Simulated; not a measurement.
Computed results, one entry a study.

Tc of Er (P6_3/mmc) from its phonons. It takes space group P6_3/mmc (No. 194, hexagonal). The conventional cell has a = 3.570 Å, b = 3.570 Å, c = 5.529 Å, α = 90.00°, β = 90.00°, γ = 120.00°. Er has 12 Er at 3.45 to 3.57 Å nearest. The calculation used DFT PBE, scalar-relativistic, plane waves, norm-conserving pseudopotentials, 4f of the trivalent lanthanide in the core, with cutoff 761.919 eV, 12×12×6 k-mesh, Methfessel-Paxton occupations, smearing width 0.2 eV, 18×18×12 scattering mesh, 3×3×3 q-mesh in one of its runs. The meshes are q 3×3×3, k 12×12×6, scattering 18×18×12, the coupling constant λ is 0.620 and the log mean phonon energy ħω_log is 8.61 meV. The Allen–Dynes Tc at μ* = 0.1 is 2.59 K, the Allen–Dynes Tc at μ* = 0.13 is 1.85 K and the anisotropic Eliashberg Tc at μ* = 0.1 is 2.58 K. The anisotropic Eliashberg Tc at μ* = 0.13 is 1.82 K. It took 8 runs, 14 min in all on 4 threads of Arm Neoverse V2, shared host (the runs of this entry). In the last run (PBE, q 3×3×3, k 12×12×6, scattering 18×18×12), with λ = 0.62 and ħω_log = 8.61 meV, Tc at μ* = 0.13 is 1.8 K by McMillan's formula, 1.9 K by Allen and Dynes's and 1.8 K by the anisotropic Eliashberg equations. Raising μ* from 0.10 to 0.16 lowers the Allen–Dynes value from 2.6 to 1.2 K. This run has no spin polarisation, although Er can carry a moment. By the run's own test λ is not converged in the fine mesh: it moves by 4 % between the two finest. The run's transport test calls it not converged in the mesh; ρ(300 K) moves by 10 % in the component that moves most. μ* is a typed number, phonons are harmonic, and spin fluctuations are left out; at μ* = 0.13 McMillan's formula turns 1 % in λ into about 3.5 % in Tc.

[Hosts, paths, dates, database ids (printed as entryN), source tags and the programs' standing remarks are cut or masked in the printed files.]
